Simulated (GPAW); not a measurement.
# How little is enough? Convergence of the optics of BN (Qingsongite)

Aim: the k-mesh of the sum at mesh points that the static response and the spectrum of BN (Qingsongite) need.

Calculated with GPAW 26.7.0; DFT, PBE, plane-wave PAW (GPAW data sets), scalar-relativistic, RPA, optical limit.

## (1) Set-up

It takes space group F-43m (No. 216, cubic). Conventional cell: a = 3.615 Å, b = 3.615 Å, c = 3.615 Å, α = 90.00°, β = 90.00°, γ = 90.00°. Nearest to N lie 4 B at 1.57 Å. Nearest to B lie 4 N at 1.57 Å. Farther neighbours and most contacts between anions are not listed.

## (2) Ground state

First the ground state: is it a metal or has it a gap?

Contents of gs.py:

```python
from ase import Atoms
from ase.dft.bandgap import bandgap
from gpaw import GPAW, PW, FermiDirac

atoms = Atoms(['N', 'B'],
              cell=[[0.000000000000, 1.807500000000, 1.807500000000],
                    [1.807500000000, 0.000000000000, 1.807500000000],
                    [1.807500000000, 1.807500000000, 0.000000000000]],
              scaled_positions=[[0.750000000000, 0.750000000000, 0.750000000000],
                                [0.000000000000, 0.000000000000, 0.000000000000]],
              pbc=[True, True, True])
atoms.calc = GPAW(mode=PW(550), xc='PBE', kpts={'size': (11, 11, 11), 'gamma': True},
                  occupations=FermiDirac(0.05), maxiter=150, txt='gs.txt')
print('energy (eV)', atoms.get_potential_energy())
print('Fermi level (eV)', atoms.calc.get_fermi_level())
print('valence electrons', atoms.calc.get_number_of_electrons())
print('gap (eV)', bandgap(atoms.calc, output=None)[0])
print('direct gap (eV)', bandgap(atoms.calc, direct=True, output=None)[0])
atoms.calc.write('gs.gpw')
```

Command:

```console
$ OMP_NUM_THREADS=1 python gs.py
```

Numbers of over 12 decimals in the logs are rounded to 6 here.

Log:

```text
__  _  _
 | _ |_)|_||  |
 |__||  | ||/\| - 26.7.0

Versions:
  Python: 3.12.14
  ASE:    3.29.0
  Numpy:  2.5.5
  Scipy:  1.18.1
  Libxc:  7.0.0

Input parameters:
  mode=PW(ecut=550.0),
  kpts=MonkhorstPack(size=(11, 11, 11), gamma=True),
  maxiter=150,
  occupations=Occupations(name='fermi-dirac', width=0.05, fixmagmom=False),
  xc=XC(name='PBE')

Diagonalizing LCAO Hamiltonian
Converting LCAO to pw mode

[...]
|          6 |        18.933 |     0.000 |
|          7 |        20.405 |     0.000 |

Gap: 4.519 eV
Transition (v -> c):
  (s=0, k=0, n=3, [0.00, 0.00, 0.00]) -> (s=0, k=50, n=4, [0.45, 0.45, 0.00])
Direct/indirect transitions are different
Direct gap: 8.799 eV
Transition at: (s=0, k=0, n=3, [0.00, 0.00, 0.00])

--- standard output ---
energy (eV) -17.160122
Fermi level (eV) 12.342455
valence electrons 8.0
gap (eV) 4.519382
direct gap (eV) 8.799241
[key lines of the parts left out:]
Converged in 8 steps
Free energy:     -17.160122
dipole moment: (-3.795374, -3.795374, -3.795374)  # |e|*Ang
```

The job ended after 5 s (1 thread of Arm Neoverse V1, shared host; peak memory 0.12 GiB).

There is a gap, 4.52 eV on this mesh (points off the mesh can give less), so no carriers' term is needed.

## (3) Bands for the response

At the fixed density, many empty bands are solved on the mesh of the response, since the spectrum sums over them.

Contents of nscf.py:

```python
from ase.dft.bandgap import bandgap
from gpaw import GPAW, FermiDirac

calc = GPAW('gs.gpw').fixed_density(kpts={'size': (19, 19, 19), 'gamma': True}, nbands=20, convergence={'bands': 14},
                                    occupations=FermiDirac(0.001), txt='nscf.txt')
print('gap (eV)', bandgap(calc, output=None)[0])
print('direct gap (eV)', bandgap(calc, direct=True, output=None)[0])
print('top band over the Fermi level (eV)', min(calc.get_eigenvalues(kpt=k)[13] for k in range(len(calc.get_ibz_k_points()))) - calc.get_fermi_level())
calc.write('full.gpw', mode='all')
```

Command:

```console
$ OMP_NUM_THREADS=1 python nscf.py
```

Log:

```text
Diagonalizing LCAO Hamiltonian
Converting LCAO to pw mode
convergence criteria:
- Maximum integral of absolute [eigenst]ate change: 4e-08 eV^2 / valence electron
maximum number of iterations: 150

SCF iterations
|iter     |      energy | eigst |  dens |
|iter:   1||             | +2.94 |       |
|iter:   2||             | +1.25 |       |
|iter:   3||             | -1.08 |       |
|iter:   4||             | -2.87 |       |
|iter:   5||             | -5.01 |       |
|iter:   6||             | -6.64 |       |
|iter:   7||             | -7.89c|       |
SCF steps: 7
  __  _  _
 | _ |_)|_||  |
 |__||  | ||/\| - 26.7.0

Versions:
  Python: 3.12.14
  ASE:    3.29.0
  Numpy:  2.5.5
  Scipy:  1.18.1
  Libxc:  7.0.0

Input parameters:
  mode=PW(ecut=550.0),
  convergence={'bands': 14},
  gpts=array([14, 14, 14]),
  kpts=MonkhorstPack(size=(19, 19, 19), gamma=True),
  maxiter=150,
  nbands=20,
  occupations=Occupations(name='fermi-dirac', width=0.001, fixmagmom=False),
  parallel={},
  xc=XC(name='PBE')

--- standard output ---
gap (eV) 4.450335
direct gap (eV) 8.799241
top band over the Fermi level (eV) 26.141739
```

Run time: 22 s. Hardware: 1 thread; peak memory 0.17 GiB.

## (4) Dielectric function, RPA

Transitions between filled and empty bands, summed over the zone, give the optical response, so mesh, band count and broadening shape it.

The induced potential is part of this response.

Contents of df.py:

```python
from gpaw.response.df import DielectricFunction

df = DielectricFunction('full.gpw', frequencies={'type': 'nonlinear', 'domega0': 0.03, 'omega2': 8},
                        ecut=70,
                        eta=0.12,
                        nbands=14,
                        txt='df.txt')
for direction in ['x']:
    df.get_dielectric_function(xc='RPA', direction=direction, filename=f'df_{direction}.csv')
```

Command:

```console
$ OMP_NUM_THREADS=1 python df.py
```

Log:

```text
Using integrator: PointIntegrator
NonLinearFrequencyDescriptor(from 0.000 to 64.253 eV, 496 points)
Nonperiodic BCs:  [False False False]
Using integrator: PointIntegrator
NonLinearFrequencyDescriptor(from 0.000 to 64.253 eV, 496 points)
Nonperiodic BCs:  [False False False]

Calculating chi0 body with:
    Ground state adapter containing:
    Number of spins: 1
    Number of kpoints: 6859
    Number of irreducible kpoints: 220
    Number of completely occupied states: 4
    Number of partially occupied states: 4

    Linear response parametrization:
    q_c: [0.0, 0.0, 0.0]
[...]
Calculating chi0 optical extensions with:
    Ground state adapter containing:
    Number of spins: 1
    Number of kpoints: 6859
    Number of irreducible kpoints: 220
    Number of completely occupied states: 4
    Number of partially occupied states: 4

    Linear response parametrization:
    Number of frequency points: 496
    Planewave cutoff: 70.0
    Number of bands: 14
    Number of planewaves: 15
    Broadening (eta): 0.12
Integrating chi0 head and wings.

Symmetries of q_c:
    Direct symmetries (Uq -> q): 24
    Indirect symmetries (TUq -> q): 24
In total 48 allowed symmetries.

220 groups of equivalent kpoints. 96.792535% reduction.

Integral kind: spectral function wings
```

Run time: 4.4 s. Hardware: 1 thread; peak memory 0.2 GiB.

Values under the direct gap are tails of Lorentzian lines. Table of Im ε, E ∥ x by photon energy; read off at these points:

| photon energy (eV) | Im ε, E ∥ x |
| --- | --- |
| 0.00 | 0 |
| 0.50 | 0.00269 |
| 1.00 | 0.00545 |
| 1.50 | 0.00833 |
| 2.00 | 0.0114 |
| 2.50 | 0.0148 |
| 3.00 | 0.0185 |
| 3.50 | 0.0228 |
| 4.00 | 0.0278 |
| 4.50 | 0.0337 |
| 5.00 | 0.0411 |
| 5.50 | 0.0503 |
| 6.00 | 0.0623 |
| 6.50 | 0.0788 |
| 7.00 | 0.103 |
| 7.50 | 0.140 |
| 8.00 | 0.210 |
| 8.50 | 0.404 |
| 9.00 | 1.87 |
| 9.50 | 4.25 |
| 10.00 | 7.34 |
| 10.50 | 7.31 |
| 11.00 | 9.56 |
| 11.50 | 11.1 |
| 12.00 | 14.1 |
| 12.18 | 14.6 |
| 12.50 | 11.0 |
| 13.00 | 8.86 |
| 13.50 | 6.28 |
| 13.77 | 7.32 |

The Im ε, E ∥ x has its highest peak at 12.2 eV. 

## (5) K-mesh of the sum at mesh points

A plain sum over mesh points converges slowly, because sharp features of the joint density of states are sampled at few places.

df.py is that of step 4.

Each run of this series follows a band step on its own mesh, and only the first axis is run.

| k-mesh of the sum at mesh points | electronic dielectric constant ε∞, mean over x, y and z (by symmetry where fewer were run) | against the last (%) | curve against the last (%) | time | memory (GiB) |
| --- | --- | --- | --- | --- | --- |
| 8×8×8 | 4.532 | +0.34 | 17.4 | 6.3 s | 0.19 |
| 9×9×9 | 4.524 | +0.15 | 16.1 | 6.8 s | 0.19 |
| 12×12×12 | 4.517 | +0.01 | 10.9 | 11 s | 0.19 |
| 14×14×14 | 4.517 | +0.01 | 6.3 | 14 s | 0.19 |
| 16×16×16 | 4.517 | +0.01 | 4.9 | 19 s | 0.2 |
| 19×19×19 | 4.517 | +0.01 | 5.3 | 27 s | 0.2 |
| 23×23×23 | 4.517 | +0.01 | 4.3 | 44 s | 0.21 |
| 27×27×27 | 4.517 | +0.00 | 0.0 | 68 s | 0.23 |

The curve's departure is the area between Im ε of a run and of the last, over the area under the last, as far as both reach. Times are for 1 thread of Arm Neoverse V1, shared host, the bands' step included.

The Im ε has structure finer than the step of the table below, so its rows give means over 0.5 eV, whole bins alone (the curve runs from 0 to 14.0 eV). Peaks (eV: height): 8×8×8 9.75: 7.53, 10.24: 9.50, 11.56: 16.1, 13.17: 7.59; 16×16×16 11.94: 14.9; 27×27×27 12.02: 14.9.

The runs together. Im ε against photon energy; means over each step:

| photon energy (eV) | 8×8×8 | 16×16×16 | 27×27×27 |
| --- | --- | --- | --- |
| 0.5 | 0.00273 | 0.00269 | 0.00269 |
| 1.0 | 0.00552 | 0.00545 | 0.00545 |
| 1.5 | 0.00844 | 0.00833 | 0.00833 |
| 2.0 | 0.0116 | 0.0114 | 0.0114 |
| 2.5 | 0.0150 | 0.0148 | 0.0148 |
| 3.0 | 0.0188 | 0.0185 | 0.0185 |
| 3.5 | 0.0232 | 0.0228 | 0.0228 |
| 4.0 | 0.0283 | 0.0278 | 0.0278 |
| 4.5 | 0.0344 | 0.0338 | 0.0338 |
| 5.0 | 0.0420 | 0.0411 | 0.0411 |
| 5.5 | 0.0515 | 0.0504 | 0.0504 |
| 6.0 | 0.0641 | 0.0625 | 0.0625 |
| 6.5 | 0.0815 | 0.0791 | 0.0791 |
| 7.0 | 0.107 | 0.103 | 0.103 |
| 7.5 | 0.149 | 0.142 | 0.142 |
| 8.0 | 0.231 | 0.214 | 0.214 |
| 8.5 | 0.598 | 0.451 | 0.450 |
| 9.0 | 1.86 | 1.86 | 1.83 |
| 9.5 | 5.28 | 4.30 | 4.28 |
| 10.0 | 7.34 | 6.75 | 6.72 |
| 10.5 | 7.95 | 7.81 | 7.75 |
| 11.0 | 7.76 | 9.07 | 9.25 |
| 11.5 | 13.5 | 11.6 | 11.7 |
| 12.0 | 12.6 | 14.1 | 14.3 |
| 12.5 | 9.74 | 11.9 | 11.4 |
| 13.0 | 5.85 | 8.51 | 8.70 |
| 13.5 | 6.25 | 6.15 | 6.29 |

Even the cheapest run, 8×8×8, lies within 1 % of the last. The whole curve is within 5 % from 23×23×23 on.

## (6) Outcome

```
k-mesh of the sum at mesh points : 8×8×8 (4.532, 6.3 s)
```

What this shows: Settings that hold the static response within 1 %: k-mesh of the sum at mesh points: 8×8×8. The cheapest run is off by 0.3 %. For the whole curve within 5 %: k-mesh of the sum at mesh points: 23×23×23. The other settings weren't varied here. Convergence concerns the numerics only. Excitons and phonon-assisted transitions are missing; PBE gaps are as a rule too small, which pulls the onset down and ε∞ up. The sum runs over mesh points, so small or evenly spaced maxima can still be ripples of the mesh.

[Machine, clock and banner lines and Python warnings are left out of the logs.]

[Logs are printed without paths, hosts, clocks, repeated set-up lines and the standing remarks that a program may print on its own settings, such as how far it seeks lower states.]

[Hosts, paths, dates, database ids (printed as entryN), source tags and the programs' standing remarks are cut or masked in the printed files.]
